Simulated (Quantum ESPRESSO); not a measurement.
# Energy-loss spectra of AlN at finite momentum, part 2 of 2

What would EELS show for AlN at finite q?

Quantum ESPRESSO 7.5; DFT, PBE, plane waves with norm-conserving potentials (PseudoDojo 0.4.1), scalar-relativistic, Liouville-Lanczos linear response at finite momentum transfer.

So far, centre of weight of the strongest loss peak in the window (eV): step 4 (loss function, TDDFT) 21.4.

### Step 5. Loss at larger momentum

The inverse dielectric function at finite momentum is what electrons and inelastic X-rays measure.

The input, eels.in:

```
&lr_input
  prefix = 'x'
  outdir = './tmp'
  restart = .false.
/
&lr_control
  calculator = 'lanczos'
  itermax = 400
  q1 = 0.14747
  q2 = 0.0
  q3 = 0.0
  approximation = 'TDDFT'
  pseudo_hermitian = .true.
/
```

The input, spectrum.in:

```
&lr_input
  prefix = 'x'
  outdir = './tmp'
  eels = .true.
  itermax0 = 400
  itermax = 20000
  extrapolation = 'osc'
  epsil = 0.03675
  units = 1
  start = 0.0
  end = 40
  increment = 0.08
/
```

The run is started by

```console
$ mpirun -n 4 turbo_eels.x -nk 4 -in eels.in
$ turbo_spectrum.x -in spectrum.in
```

What it wrote:

```text
[banner, memory and clock lines left out]

     IMPORTANT: XC functional enforced from input :
     Exchange-correlation= PBE
                           (   1   4   3   4   0   0   0)
     Any further DFT definition will be discarded

     G-vector sticks info

     I. Timrov, N. Vast, R. Gebauer, and S. Baroni,
     Electron energy loss and inelastic x-ray scattering cross sections
     from time-dependent density-functional perturbation theory
     Phys. Rev. B 88, 064301 (2013); ibid. 91, 139901 (2015).

     I. Timrov, N. Vast, R. Gebauer, and S. Baroni,
[...]
Lanczos iteration:    399
     alpha(00000399)=  0.000000
     beta (00000399)= 44.859656
     gamma(00000399)= 44.859656
     z1=       1  0.000000000000000E+00  0.000000000000000E+00

     Lanczos iteration:    400
     alpha(00000400)=  0.000000
     beta (00000400)= 45.397823
     gamma(00000400)= 45.397823
     z1=       1 -0.182559428198479E-02 -0.288147627875996E-14
     End of Lanczos iterations

     Finished linear response calculation...

                                        0.00s GPU  (     200 calls)
                                        0.00s GPU  (   25600 calls)

     US routines

     EELS routines
                                        0.00s GPU  (     200 calls)
```

It took 7.2 min on 4 MPI ranks of Arm Neoverse V1, shared host; peak memory 0.23 GiB; 29 min of CPU time.

This step gave:

```
f-sum rule violated by                                    : 33.09 %
centre of weight of the strongest loss peak in the window : 21.46 eV
```

|q| = 0.30 Å⁻¹. The momentum lies along (1.00, 0.00, 0.00). Table of loss function −Im 1/ε(q,E), q = 0.30 Å⁻¹ by energy loss; read off at these points:

energy loss (eV), loss function −Im 1/ε(q,E), q = 0.30 Å⁻¹ and a bar:
```
      0.0       0.00 
      1.0       0.00 
      2.0       0.00 
      3.0       0.01 
      4.0       0.01 
      5.0       0.02 
      6.0       0.05 #
      7.0       0.09 #
      8.0       0.13 ##
      9.0       0.17 ##
     10.0       0.20 ###
     11.0       0.22 ###
     12.0       0.25 ###
     13.0       0.28 ####
     14.0       0.32 ####
     15.0       0.38 #####
     16.0       0.48 ######
     17.0       0.64 ########
     18.0       0.91 ############
     19.0       1.36 #################
     20.0       1.96 #########################
     21.0       2.35 ##############################
     21.2       2.36 ##############################
     22.0       2.19 ############################
     23.0       1.77 #######################
     24.0       1.41 ##################
     25.0       1.17 ###############
     26.0       0.99 #############
     27.0       0.87 ###########
     28.0       0.76 ##########
     29.0       0.67 ########
     30.0       0.59 #######
     31.0       0.52 #######
     32.0       0.47 ######
     33.0       0.43 #####
     34.0       0.40 #####
     35.0       0.38 #####
     36.0       0.36 #####
     37.0       0.33 ####
     38.0       0.29 ####
     39.0       0.25 ###
     40.0       0.21 ###
```

The centre of weight of the strongest loss peak goes from 21.4 to 21.5 eV, at about the same cost.

### Step 6. Loss at larger momentum

eels.in: that of step 5 with these lines changed.

```diff
@@ -8,3 +8,3 @@
   itermax = 400
-  q1 = 0.14747
+  q1 = 0.22121
   q2 = 0.0
```

spectrum.in is that of step 5.

What it wrote:

```text
[banner, memory and clock lines left out]

     IMPORTANT: XC functional enforced from input :
     Exchange-correlation= PBE
                           (   1   4   3   4   0   0   0)
     Any further DFT definition will be discarded

     G-vector sticks info

     I. Timrov, N. Vast, R. Gebauer, and S. Baroni,
     Electron energy loss and inelastic x-ray scattering cross sections
     from time-dependent density-functional perturbation theory
     Phys. Rev. B 88, 064301 (2013); ibid. 91, 139901 (2015).

     I. Timrov, N. Vast, R. Gebauer, and S. Baroni,
[...]
Lanczos iteration:    399
     alpha(00000399)=  0.000000
     beta (00000399)= 44.900327
     gamma(00000399)= 44.900327
     z1=       1  0.000000000000000E+00  0.000000000000000E+00

     Lanczos iteration:    400
     alpha(00000400)=  0.000000
     beta (00000400)= 45.268031
     gamma(00000400)= 45.268031
     z1=       1 -0.277926264542437E-02 -0.232578137250496E-14
     End of Lanczos iterations

     Finished linear response calculation...

                                        0.00s GPU  (     200 calls)
                                        0.00s GPU  (   25600 calls)

     US routines

     EELS routines
                                        0.00s GPU  (     200 calls)
```

Run time: 6.9 min. Hardware: 4 MPI ranks; peak memory 0.23 GiB; 28 min of CPU time.

Numbers from this step:

| Quantity | Value |
| --- | --- |
| f-sum rule violated by | 33.39 % |
| centre of weight of the strongest loss peak in the window | 21.61 eV |

|q| = 0.45 Å⁻¹. The momentum lies along (1.00, 0.00, 0.00). Loss function −Im 1/ε(q,E), q = 0.45 Å⁻¹ against energy loss; read off at these points:

```
energy loss (eV)  loss function −Im 1/ε(q,E), q = 0.45 Å⁻¹
             0.0                                         0
             2.0                                   0.00490
             4.0                                    0.0126
             6.0                                    0.0548
             8.0                                     0.132
            10.0                                     0.192
            12.0                                     0.243
            14.0                                     0.319
            16.0                                     0.490
            18.0                                     0.932
            20.0                                      1.83
            21.1                                      2.09
            22.0                                      1.96
            24.0                                      1.40
            26.0                                      1.05
            28.0                                     0.803
            30.0                                     0.616
            32.0                                     0.495
            34.0                                     0.429
            36.0                                     0.377
            38.0                                     0.297
            40.0                                     0.217
```

The centre of weight of the strongest loss peak goes from 21.4 to 21.6 eV, at about the same cost.

### Step 7. Loss at larger momentum

eels.in: that of step 6 with these lines changed.

```diff
@@ -8,3 +8,3 @@
   itermax = 400
-  q1 = 0.22121
+  q1 = 0.29494
   q2 = 0.0
```

spectrum.in is that of step 6.

What it wrote:

```text
[banner, memory and clock lines left out]

     IMPORTANT: XC functional enforced from input :
     Exchange-correlation= PBE
                           (   1   4   3   4   0   0   0)
     Any further DFT definition will be discarded

     G-vector sticks info

     I. Timrov, N. Vast, R. Gebauer, and S. Baroni,
     Electron energy loss and inelastic x-ray scattering cross sections
     from time-dependent density-functional perturbation theory
     Phys. Rev. B 88, 064301 (2013); ibid. 91, 139901 (2015).

     I. Timrov, N. Vast, R. Gebauer, and S. Baroni,
[...]
Lanczos iteration:    399
     alpha(00000399)=  0.000000
     beta (00000399)= 44.715748
     gamma(00000399)= 44.715748
     z1=       1  0.000000000000000E+00  0.000000000000000E+00

     Lanczos iteration:    400
     alpha(00000400)=  0.000000
     beta (00000400)= 45.313409
     gamma(00000400)= 45.313409
     z1=       1 -0.372458852709682E-02 -0.158962588507920E-14
     End of Lanczos iterations

     Finished linear response calculation...

                                        0.00s GPU  (     200 calls)
                                        0.00s GPU  (   25600 calls)

     US routines

     EELS routines
                                        0.00s GPU  (     200 calls)
```

Wall time 7.2 min (4 MPI ranks); peak memory 0.23 GiB; 29 min of CPU time.

This step gave:

- f-sum rule violated by: 33.89 %
- centre of weight of the strongest loss peak in the window: 21.97 eV

|q| = 0.60 Å⁻¹. The momentum lies along (1.00, 0.00, 0.00). Table of loss function −Im 1/ε(q,E), q = 0.60 Å⁻¹ by energy loss; read off at these points:

```
energy loss (eV)  loss function −Im 1/ε(q,E), q = 0.60 Å⁻¹
             0.0                                         0
             2.0                                   0.00480
             4.0                                    0.0124
             6.0                                    0.0555
             8.0                                     0.131
            10.0                                     0.185
            12.0                                     0.233
            14.0                                     0.315
            16.0                                     0.504
            18.0                                     0.957
            20.0                                      1.64
            21.0                                      1.77
            22.0                                      1.69
            24.0                                      1.37
            26.0                                      1.09
            28.0                                     0.849
            30.0                                     0.660
            32.0                                     0.538
            34.0                                     0.464
            36.0                                     0.397
            38.0                                     0.312
            40.0                                     0.230
```

The centre of weight of the strongest loss peak goes from 21.4 to 22.0 eV, at about the same cost.

### Step 8. What came out

```json
{"centre of weight of the strongest loss peak in the window (loss function, TDDFT, q = 0.15 per Å)": "21.4 eV", "centre of weight of the strongest loss peak in the window (loss at larger momentum, q = 0.30 per Å)": "21.5 eV", "centre of weight of the strongest loss peak in the window (loss at larger momentum, q = 0.45 per Å)": "21.6 eV", "centre of weight of the strongest loss peak in the window (loss at larger momentum, q = 0.60 per Å)": "22.0 eV"}
```

The centre of weight of the loss peak moves most in “loss at larger momentum” (+3 %) and “loss at larger momentum” (+1 %). It changes by under 1 % in “loss at larger momentum”. At q = 0.15 Å⁻¹ the loss function has distinct maxima near 21.2 eV. Heights and fine structure depend on the k-mesh and the broadening typed, and on the length of the Lanczos chain. The window ends at 40 eV, and stronger loss can lie above it. Excitons are missing, and the PBE gap shifts the onset of loss.

[Machine, clock, banner and «Message from routine» lines are left out of the logs.]

[Logs are printed without paths, hosts, clocks, repeated set-up lines and the standing remarks that a program may print on its own settings, such as how far it seeks lower states.]

[Hosts, paths, dates, database ids (printed as entryN), source tags and the programs' standing remarks are cut or masked in the printed files.]
